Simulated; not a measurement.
# Te2Mo (P6_3/mmc): the gap under strain at three levels

Does the cheap functional get the change of gap under strain right for Te2Mo (P6_3/mmc)?

Method: a semilocal functional, HSE06 and G0W0, plane waves, PAW.

## Step 1: Set-up

Symmetry: P6_3/mmc, No. 194, hexagonal system. Conventional cell: a = 3.518 Å, b = 3.518 Å, c = 13.974 Å, α = 90.00°, β = 90.00°, γ = 120.00°. Nearest to Te lie 3 Mo at 2.72 Å. Nearest to Mo lie 6 Te at 2.72 Å. Farther neighbours and most contacts between anions are not listed.

Structure file:

```cif
data_structure
_symmetry_space_group_name_H-M 'P6_3/mmc'
_symmetry_Int_Tables_number 194
_cell_length_a 3.5182
_cell_length_b 3.5182
_cell_length_c 13.9736
_cell_angle_alpha 90.000
_cell_angle_beta 90.000
_cell_angle_gamma 120.000
_cell_volume 149.79
loop_
_atom_site_label
_atom_site_type_symbol
_atom_site_symmetry_multiplicity
_atom_site_Wyckoff_symbol
_atom_site_fract_x
_atom_site_fract_y
_atom_site_fract_z
_atom_site_occupancy
Te1 Te 4 f 0.33333 0.66667 0.62007 1
Mo1 Mo 2 c 0.33333 0.66667 0.25000 1
```

The cell is from the Crystallography Open Database; the positions were relaxed with PBE. Spin-orbit coupling is left out unless a step names it.

## Step 2: Unstrained: PBE

This step: DFT, PBE, plane waves, PAW; PAW set soft_1.

The input, input.yaml:

```yaml
crystal:
  lattice:
    - [3.5182, 0.0, 0.0]
    - [-1.7591, 3.0468505756, 0.0]
    - [0.0, 0.0, 13.9736]
  atoms:
    - { symbol: Te, position: [0.3333333333, 0.6666666667, 0.6200748717] }
    - { symbol: Te, position: [0.6666666667, 0.3333333333, 0.1200748717] }
    - { symbol: Te, position: [0.3333333333, 0.6666666667, 0.8799251283] }
    - { symbol: Te, position: [0.6666666667, 0.3333333333, 0.3799251283] }
    - { symbol: Mo, position: [0.3333333333, 0.6666666667, 0.25] }
    - { symbol: Mo, position: [0.6666666667, 0.3333333333, 0.75] }
kpoints:
  mp_grid: { grid: [12, 12, 2] }
  band_path:
    path:
      - [0.0, 0.0, 0.0]
      - [0.5, 0.0, 0.0]
      - [0.33333333, 0.33333333, 0.0]
      - [0.0, 0.0, 0.5]
      - [0.5, 0.0, 0.5]
      - [0.33333333, 0.33333333, 0.5]
      - [0.199999998, 0.199999998, 0.0]
    npoints: 1
hamiltonian:
  xc: pbe
  pseudopotentials: { kind: paw, paw: { folder: soft_1 } }
scf:
  occupations: { method: fermi_dirac, width: 0.02 }
  n_extra_bands: 6
output:
  eigenvalues: true
```

Launch:

```bash
$ dft run input.yaml --threads 4 --pin off --max-ram 138240MiB --backend cuda --events-out ev --progress --plain --runs-dir out --devices 1 --max-vram 26GiB
```

Numbers of over 12 decimals in the logs are rounded to 6 here.

The log of the run:

```text
scf.n_extra_bands = 6 over 46 filled bands (N_el = 92.0): the run solves 52 bands
GPUs: using 1 of 1 available (devices: 1).
Engine: dft, x86_64-unknown-linux-gnu
Pseudopotentials: kind: paw
Pseudopotential: Te, paw, valence charge 16, recommended cutoff 420 eV (normal), soft_1/Te.paw
Pseudopotential: Mo, paw, valence charge 14, recommended cutoff 420 eV (normal), soft_1/Mo.paw
Functional definition: PBE
  parameter kappa = 0.804
  parameter beta = 0.066725
  exchange = pbe_x(kappa = kappa, mu = beta*pi^2/3)
  correlation = pbe_c(beta = beta)
device memory: the entry about to start is reckoned to put 4.5 GiB on a device that reports 63.9 GiB free (of which the cap on the GPU budget leaves the run 26.0 GiB)
GPU FFT provider: cuFFT
GPU libraries: cuBLAS 13.8.2, cuFFT 12.4.0, cuSOLVER 12.3.4
Crystal: 6 atoms, lattice volume = 149.789 Å³
Basis set: ecut = 420 eV, 2909 PW (Γ)
Bands: 52, of which v1, the nominal top of the filled ones, is band 46 counted from 1 (45 counted from 0)
Symmetry: 24 space group operations
Space group: P63/mmc (ITA 194), of the structure as read, at distance tolerance 5.3e-5 Å
k-points: 38 of 288
Non-local potential: Te, projectors of the file, l = 0: 2, l = 1: 2, l = 2: 2, l = 3: 1
Non-local potential: Mo, projectors of the file, l = 0: 3, l = 1: 2, l = 2: 2, l = 3: 1
PAW form: soft (Blöchl's): semilocal exchange-correlation on the pseudo side does not see the compensation charge
PAW one-centre angular grid: Te, 590 points (default); XC on 64 Gauss nodes
PAW one-centre angular grid: Mo, 590 points (default); XC on 64 Gauss nodes
Initial density: superposition of atomic densities (chi_scale 0.1, normalization cell, long waves kept (reshape's long-wave potential 0.01 eV rms))
Initial wavefunctions: pseudopotential atomic-orbital guess
GPU buffer pool allocated for 55296 grid points (all kernels)
GPU transforms: local potential and band sums: pruned to the plane-wave sphere, on 24×24×96
Functional: x = pbe(κ = 0.804, μ = 0.219515), c = pbe(β = 0.066725)
SCF iter   1: F=—  HF=-37835.312506 eV  |F-HF|=—  |Δ(HF+E_count)|=         —  Δρ=5.50e-2  dr2=6.58e0  ethr=3.10e-3  ⟨swp⟩=6.9  Hψ=7715  notcnv=0
preconditioner: auto → Resta (q_TF=auto, 2.515 Å⁻¹)  ε∞=8.0  [insulator: Δε(μ)=0.739 eV  Ē_g=6.856 eV  σ=0.020 eV  W_gap=1.00  n_scr=52 (ndim 8)  ℏωp=18.2 eV  f_vac=0.007  D(μ)=0.00/eV (n_scr^D=0)  ε∞_Penn≈8.0]
SCF iter   2: F=—  HF=-37834.161212 eV  |F-HF|=—  |Δ(HF+E_count)|=    1.15e0  Δρ=2.65e-2  dr2=1.34e0  ethr=3.10e-3  ⟨swp⟩=2.1  Hψ=2912  notcnv=0  defer=19
SCF iter   3: F=—  HF=-37833.857293 eV  |F-HF|=—  |Δ(HF+E_count)|=   3.04e-1  Δρ=5.24e-3  dr2=7.63e-2  ethr=1.46e-3  ⟨swp⟩=2.4  Hψ=2773  notcnv=0  defer=19
SCF iter   4: F=—  HF=-37833.851722 eV  |F-HF|=—  |Δ(HF+E_count)|=   5.57e-3  Δρ=1.66e-3  dr2=7.42e-3  ethr=8.29e-5  ⟨swp⟩=2.8  Hψ=2885  notcnv=0  defer=19
SCF iter   5: F=—  HF=-37833.852003 eV  |F-HF|=—  |Δ(HF+E_count)|=   2.81e-4  Δρ=6.21e-4  dr2=1.28e-3  ethr=8.06e-6  ⟨swp⟩=2.0  Hψ=2849  notcnv=0  defer=19
SCF iter   6: F=—  HF=-37833.852262 eV  |F-HF|=—  |Δ(HF+E_count)|=   2.59e-4  Δρ=2.49e-4  dr2=2.07e-4  ethr=1.39e-6  ⟨swp⟩=2.0  Hψ=2218  notcnv=0  defer=19
SCF iter   7: F=—  HF=-37833.851869 eV  |F-HF|=—  |Δ(HF+E_count)|=   3.94e-4  Δρ=4.55e-5  dr2=4.93e-6  ethr=2.25e-7  ⟨swp⟩=2.0  Hψ=2412  notcnv=0  defer=19
SCF iter   8: F=—  HF=-37833.852299 eV  |F-HF|=—  |Δ(HF+E_count)|=   4.30e-4  Δρ=9.01e-6  dr2=1.40e-7  ethr=5.36e-9  ⟨swp⟩=2.0  Hψ=2641  notcnv=0  defer=19
SCF iter   9: F=-37833.852299 eV  HF=-37833.852299 eV  |F-HF|=8.27e-9  |Δ(HF+E_count)|=   2.45e-7  Δρ=3.32e-6  dr2=2.48e-8  ethr=1.09e-10  ⟨swp⟩=6.8  Hψ=5395  notcnv=0
SCF 1 converged in 9 iterations: F = -37833.852299 eV  dr2 = 2.48e-8
[...]
device memory: the entry about to start is reckoned to put 3.2 GiB on a device that reports 63.9 GiB free (of which the cap on the GPU budget leaves the run 26.0 GiB)
NSCF: frozen V_eff on 7 k-points
SCF converged after 9 iterations
Free energy (F): -37833.852299 eV
Harris-Foulkes:  -37833.852299 eV  (|F-HF|=8.27e-9)
Internal energy: -37833.852299 eV  (E = F + TS)
E sigma→0 (E₀):  -37833.852299 eV
Fermi energy:    12.802391 eV
--- Per-component energies (eV) ---
  E_band       = -1144.756850
  E_kinetic    = 1535.795988
  E_local      = -8762.253818  (includes V_loc(G=0)·N_el)
  E_nonlocal   = 564.907452
  E_hartree    = 4136.335441
  E_xc         = -842.444945
  E_vxc        = -847.575203  (∫ρ·V_xc dr)
  E_paw        = -25112.037421  (= ΣΔE_a)
  E_vpaw       = -1908.308355  (= ΣTr[D̂ρ^β])
  E_aug_tail   = 0.000462  (compensation charges beyond the density's cutoff)
  E_ewald      = -9354.155460
  E_smearing   = -0.000000  (= −TS)
  E_closure    = -0.000000  (closes the sum)
  Σ components = -37833.852299   (vs F -37833.852299, Δ=0.00e0)
--- Band table (eV; the first three rows and the last of 38) ---
  k-point 0: bands = [... 42 lower, 11.4856, 11.4856, 12.1370, 12.4469, 15.3507, 15.3507, 15.4921, 15.4921, ... 2 higher]
  k-point 1: bands = [... 42 lower, 11.4671, 11.4671, 12.3691, 12.3691, 15.3883, 15.3883, 15.3883, 15.3883, ... 2 higher]
  k-point 2: bands = [... 42 lower, 11.4230, 11.4558, 12.3264, 12.3475, 14.9906, 15.1043, 15.1186, 15.2558, ... 2 higher]
  k-point 37: bands = [... 42 lower, 10.4508, 10.4508, 12.2604, 12.2604, 13.4685, 13.4685, 14.0526, 14.0526, ... 2 higher]
```

Wall time 6.4 s (1 × NVIDIA H100 80GB HBM3 (shared by 3 runs) with 4 threads of AMD EPYC 7R13 (Zen 3), shared host); peak memory 0.94 GiB; 5.2 s of CPU time.

Numbers from this step:

```yaml
gap: 0.7003 eV
valence_top_at: Γ
conduction_bottom_at: k = (0.200, 0.200, 0.000)
least_direct_gap: 1.050 eV
```

The gap is indirect, with the least direct gap 0.35 eV higher.

## Step 3: Unstrained: G0W0

G0W0 replaces the xc potential by the self-energy, built once from these orbitals. Only a window of levels is corrected, while the sums run over the empty bands that the input names. This step takes PAW set soft_1 files.

This step: G0W0 on PBE, plane waves, PAW; PAW set soft_1.

input.yaml, the sections that differ from step 2:

```yaml
kpoints:
  mp_grid: { grid: [6, 6, 2] }
scf:
  occupations: { method: fixed }
gw:
  n_empty_bands: 563
  ecut_chi: 140
  qp_bands: [v2, c2]
  qp_kpoints: band_edges
  screening: { model: contour_deformation }
# crystal, hamiltonian: as in step 2
# output: removed
```

The log of the run:

```text
GPUs: using 1 of 1 available (devices: 1).
[...]
GPU FFT provider: cuFFT
GPU libraries: cuBLAS 13.8.2, cuFFT 12.4.0, cuSOLVER 12.3.4
Crystal: 6 atoms, lattice volume = 149.789 Å³
Basis set: ecut = 420 eV, 2909 PW (Γ)
Bands: 56, of which v1, the nominal top of the filled ones, is band 46 counted from 1 (45 counted from 0)
Symmetry: 24 space group operations
[...]
k-points: 14 of 72
[...]
GPU buffer pool allocated for 55296 grid points (all kernels)
[...]
SCF iter   1: F=—  HF=-37835.310737 eV  |F-HF|=—  |Δ(HF+E_count)|=         —  Δρ=5.51e-2  dr2=6.61e0  ethr=3.10e-3  ⟨swp⟩=5.0  Hψ=2554  notcnv=0  defer=94
[...]
SCF iter   9: F=-37833.851735 eV  HF=-37833.851735 eV  |F-HF|=1.22e-8  |Δ(HF+E_count)|=   5.44e-7  Δρ=5.09e-6  dr2=3.37e-8  ethr=1.09e-10  ⟨swp⟩=11.3  Hψ=3128  notcnv=0
SCF 1 converged in 9 iterations: F = -37833.851735 eV  dr2 = 3.37e-8
[...]
NSCF: frozen V_eff on 14 k-points
[...]
G₀W₀ screening: q 1/14
[... further progress lines ...]
SCF converged after 9 iterations
Free energy (F): -37833.851735 eV
[...]
Internal energy: -37833.851735 eV  (E = F + TS)
E sigma→0 (E₀):  -37833.851735 eV
Fermi energy:    12.445836 eV
[...]
--- Band table (eV; the first three rows and the last of 14) ---
  k-point 0: bands = [... 42 lower, 11.4849, 11.4849, 12.1368, 12.4458, 15.3504, 15.3504, 15.4918, 15.4918, ... 6 higher]
  k-point 1: bands = [... 42 lower, 11.4664, 11.4664, 12.3682, 12.3682, 15.3881, 15.3881, 15.3881, 15.3881, ... 6 higher]
  k-point 2: bands = [... 42 lower, 11.2455, 11.4625, 12.0070, 12.1632, 14.2425, 14.5195, 14.5311, 14.7901, ... 6 higher]
  k-point 13: bands = [... 42 lower, 10.4505, 10.4505, 12.2617, 12.2617, 13.4676, 13.4676, 14.0523, 14.0523, ... 6 higher]
--- G₀W₀: contour deformation, 7 samples at zero and on the imaginary axis and 1 off it, 72 q-points, 563 empty bands' worth ---
  eigenvalues of the whole cell's RPA ε∞ on this k-mesh (on a slab, of 1 + 4πα/V) = 11.0528, 19.7186, 19.7186; static W/v taken at q = 0 is 0.053819
  bands read: the sum over 609 bands ends inside a degenerate multiplet in 8 slots, whose members it reads at an even weight; the widest, k=1: bands 607 to 610 (counted from 1) at 3/4 each
  gw.qp_kpoints: band_edges: 13 of 14 stored k-points solved, in 1 pass; an edge of the gap read off the rows below is read off those points alone
    valence top: of the k-points left out ik 5 came nearest to being solved in a further pass, in band 46 (counted from 1, as in the quasiparticle table): it holds the edge there only if its correction is more favourable than any solved in that band by at least 0.734 eV; those differ by 0.475 eV
    conduction bottom: of the k-points left out ik 5 came nearest to being solved in a further pass, in band 47 (counted from 1, as in the quasiparticle table): it holds the edge there only if its correction is more favourable than any solved in that band by at least 0.478 eV; those differ by 0.298 eV
    ik  band        ε_KS         Σx   Σc(E_QP)       V_xc       Z   E_QP_lin       E_QP  E_QP is
     0    45     12.1368   -16.2144     1.0391   -14.7063  0.7658    11.6634    11.6678  root
     0    46     12.4458   -18.8228     0.2745   -18.5229  0.7227    12.4204    12.4204  root
     0    47     15.3504   -12.6091    -4.1273   -16.8075  0.7281    15.4216    15.4214  root
     0    48     15.3504   -12.6091    -4.1273   -16.8075  0.7281    15.4216    15.4214  root
     1    45     12.3682   -18.2059     0.4739   -17.6096  0.7321    12.2456    12.2459  root
     1    46     12.3682   -18.2059     0.4739   -17.6096  0.7321    12.2456    12.2459  root
     1    47     15.3881   -12.5849    -4.1546   -16.8011  0.7258    15.4497    15.4496  root
     1    48     15.3881   -12.5849    -4.1546   -16.8011  0.7258    15.4497    15.4496  root
[...]
13    45     12.2617   -18.0275     0.2213   -17.8136  0.7151    12.2691    12.2691  root
    13    46     12.2617   -18.0275     0.2213   -17.8136  0.7151    12.2691    12.2691  root
    13    47     13.4676   -15.3428    -4.0298   -19.6667  0.7059    13.7637    13.7617  root
    13    48     13.4676   -15.3428    -4.0298   -19.6667  0.7059    13.7637    13.7617  root
```

The job ended after 45 s (1 × NVIDIA H100 80GB HBM3 (shared by 3 runs) with 4 threads; peak memory 2.3 GiB).

Numbers from this step:

| Property | Result |
| --- | --- |
| bands summed | 609 |
| RPA ε∞ on this mesh (eigenvalues) | 11.05, 19.72, 19.72 |
| plane waves in the screening matrix | 549 |
| q-points in the mesh | 72 |
| G0W0 gap on the mesh | 0.9687 eV |
| k of the valence top | 0.3333, 0.3333, 0 |
| k of the conduction bottom | 0.1667, 0.1667, 0 |
| starting gap on the mesh | 0.8145 eV |
| Z at the valence top | 0.7142 |
| Z at the conduction bottom | 0.7357 |
| least direct G0W0 gap on the computed points | 1.315 eV |

The gap on the mesh goes from 0.81 eV to 0.97 eV, a correction of +0.15 eV, though a band edge has moved to another state. The start differs from the 0.70 eV found before because this mesh misses an edge.

## Step 4: Unstrained: HSE06

HSE06 mixes in a quarter of exact exchange at short range. Exchange couples all pairs of k points, which makes a full band path dear, so levels are read on the mesh and at chosen points.

This step: DFT, HSE06, plane waves, PAW; PAW set soft_1.

Edit input.yaml of step 3 so:

```diff
@@ -14,4 +14,14 @@
   mp_grid: { grid: [6, 6, 2] }
+  band_path:
+    path:
+      - [0.0, 0.0, 0.0]
+      - [0.5, 0.0, 0.0]
+      - [0.33333333, 0.33333333, 0.0]
+      - [0.0, 0.0, 0.5]
+      - [0.5, 0.0, 0.5]
+      - [0.33333333, 0.33333333, 0.5]
+      - [0.199999998, 0.199999998, 0.0]
+    npoints: 1
 hamiltonian:
-  xc: pbe
+  xc: hse06
   pseudopotentials: { kind: paw, paw: { folder: soft_1 } }
@@ -19,7 +29,8 @@
   occupations: { method: fixed }
-gw:
-  n_empty_bands: 563
-  ecut_chi: 140
-  qp_bands: [v2, c2]
-  qp_kpoints: band_edges
-  screening: { model: contour_deformation }
+  n_extra_bands: 6
+output:
+  eigenvalues: true
+  write_density: true
+  write_potential: true
+  elf: true
+  volumetric_format: npy
```

The log of the run:

```text
[...]
GPUs: using 1 of 1 available (devices: 1).
[...]
davidson cushion auto → on  (no smearing: the cushion is to keep the highest requested band from converging to the state above it; pin scf.eigensolver.cushion to override)
[...]
GPU FFT provider: cuFFT
GPU libraries: cuBLAS 13.8.2, cuFFT 12.4.0, cuSOLVER 12.3.4
Crystal: 6 atoms, lattice volume = 149.789 Å³
Basis set: ecut = 420 eV, 2909 PW (Γ)
Bands: 52, of which v1, the nominal top of the filled ones, is band 46 counted from 1 (45 counted from 0)
Symmetry: 24 space group operations
[...]
k-points: 14 of 72
[...]
GPU buffer pool allocated for 55296 grid points (all kernels)
[...]
SCF iter   1: F=—  HF=-37835.157245 eV  |F-HF|=—  |Δ(HF+E_count)|=         —  Δρ=5.49e-2  dr2=6.60e0  ethr=1.00e-1  ⟨swp⟩=4.1  Hψ=2004  notcnv=0
[...]
SCF iter   8: F=-37833.855617 eV  HF=-37833.855618 eV  |F-HF|=9.84e-7  |Δ(HF+E_count)|=   1.12e-5  Δρ=2.62e-5  dr2=1.18e-6  ethr=9.53e-8  ⟨swp⟩=3.0  Hψ=1726  notcnv=0
SCF 1 stopped early in 8 iterations: F = -37833.855617 eV  dr2 = 1.18e-6
[...]
GPU FFT provider: cuFFT
GPU libraries: cuBLAS 13.8.2, cuFFT 12.4.0, cuSOLVER 12.3.4
[...]
GPU buffer pool allocated for 55296 grid points (all kernels)
[...]
Exchange kernel: α = 0.2500, screened, ω = 0.2079 Å⁻¹, Wigner–Seitz truncation, v(0) = 1046.0996 eV·Å³, q-mesh 6×6×2, nearest image of the exchange supercell L = 21.11 Å, pair-density grid 15×15×60, without the augmentation charges, whose exchange is taken in its separable form by FFT convolution over the k-point mesh (sized by the pseudopotential files, 24×24×96 at the most), smooth part of the exact exchange by density-matrix convolution in up to 4.83 GiB of GPU memory as planned if the GPU has room (build and FFT work areas not counted)
Frozen-core exchange: fock
SCF iter   1: F=—  HF=-37855.567409 eV  |F-HF|=—  |Δ(HF+E_count)|=         —  Δρ=1.02e-2  dr2=3.49e-1  ethr=1.29e-8  ⟨swp⟩=9.0  Hψ=4612  notcnv=0
[...]
SCF iter   6: F=-37855.529404 eV  HF=-37855.529417 eV  |F-HF|=1.31e-5  |Δ(HF+E_count)|=   1.63e-5  Δρ=6.00e-5  dr2=1.68e-5  ethr=1.29e-8  ⟨swp⟩=3.7  Hψ=2055  notcnv=0
SCF 2 stopped early in 6 iterations: F = -37855.529404 eV  dr2 = 1.68e-5
hybrid outer 1: dexx = +2.179e-2 eV, tail = 1.48e-4 eV
GPU FFT provider: cuFFT
GPU libraries: cuBLAS 13.8.2, cuFFT 12.4.0, cuSOLVER 12.3.4
GPU buffer pool allocated for 55296 grid points (all kernels)
[...]
Frozen-core exchange: fock
SCF iter   1: F=—  HF=-37855.529034 eV  |F-HF|=—  |Δ(HF+E_count)|=         —  Δρ=5.76e-5  dr2=6.62e-6  ethr=8.07e-7  ⟨swp⟩=2.6  Hψ=1625  notcnv=0
[...]
SCF iter   5: F=-37855.529038 eV  HF=-37855.529038 eV  |F-HF|=5.10e-9  |Δ(HF+E_count)|=   2.52e-8  Δρ=1.18e-6  dr2=3.87e-8  ethr=1.62e-10  ⟨swp⟩=3.0  Hψ=1705  notcnv=0
SCF 3 converged in 5 iterations: F = -37855.529038 eV  dr2 = 3.87e-8
hybrid outer 2: dexx = +5.022e-6 eV, tail = 1.54e-7 eV, Δε = 1.31e-3 eV (about 5.87e-5 eV left of the loop's levels)
[...]
hybrid SCF converged: 2 outer / 11 inner (+8 warm-up), last move |dexx| = 5.02e-6 eV, tail = 1.54e-7 eV
Stability not checked: this state was not tested for a lower state beside it, because the functional holds exact exchange (a hybrid, or Hartree-Fock), whose exchange loop this test does not read (fock_operator; see scf.lower_state_search)
Free energy (F): -37855.529038 eV
Frozen-core exchange: fock
[...]
Internal energy: -37855.529038 eV  (E = F + TS)
E sigma→0 (E₀):  -37855.529038 eV
Fermi energy:    12.136394 eV
[...]
--- Band table (eV; the first three rows and the last of 14) ---
  k-point 0: bands = [... 42 lower, 11.0393, 11.0393, 11.6954, 12.1364, 15.6245, 15.6245, 15.7777, 15.7777, ... 2 higher]
  k-point 1: bands = [... 42 lower, 11.0171, 11.0171, 12.0246, 12.0246, 15.6647, 15.6647, 15.6647, 15.6647, ... 2 higher]
  k-point 2: bands = [... 42 lower, 10.7512, 11.0180, 11.6353, 11.7384, 14.4546, 14.7562, 14.7634, 15.0357, ... 2 higher]
  k-point 13: bands = [... 42 lower, 9.8280, 9.8280, 11.9540, 11.9540, 13.5907, 13.5907, 14.2277, 14.2277, ... 2 higher]
```

Run time: 30 s. Hardware: 1 × NVIDIA H100 80GB HBM3 (shared by 3 runs) with 4 threads; peak memory 1.5 GiB; 54 s of CPU time.

Numbers from this step:

```yaml
gap: 1.094 eV
valence_top_at: Γ
conduction_bottom_at: k = (0.200, 0.200, 0.000)
least_direct_gap: 1.470 eV
exact_exchange_fraction: 0.25
```

The gap stands +0.39 eV against PBE.

(Continued in part 2 of 3.)

[Paths, hosts, dates, memory and timing lines, banners, echoed tables and standing remarks are left out of the program output.]

[Logs are printed without paths, hosts, clocks, repeated set-up lines and the standing remarks that a program may print on its own settings, such as how far it seeks lower states.]

[Runs of the session that timed out or met a known fault of the program may be left out.]

[Cells called generated may have been cut or substituted from an entry of the Crystallography Open Database or the Materials Project.]

[Hosts, paths, dates, database ids (printed as entryN), source tags and the programs' standing remarks are cut or masked in the printed files.]
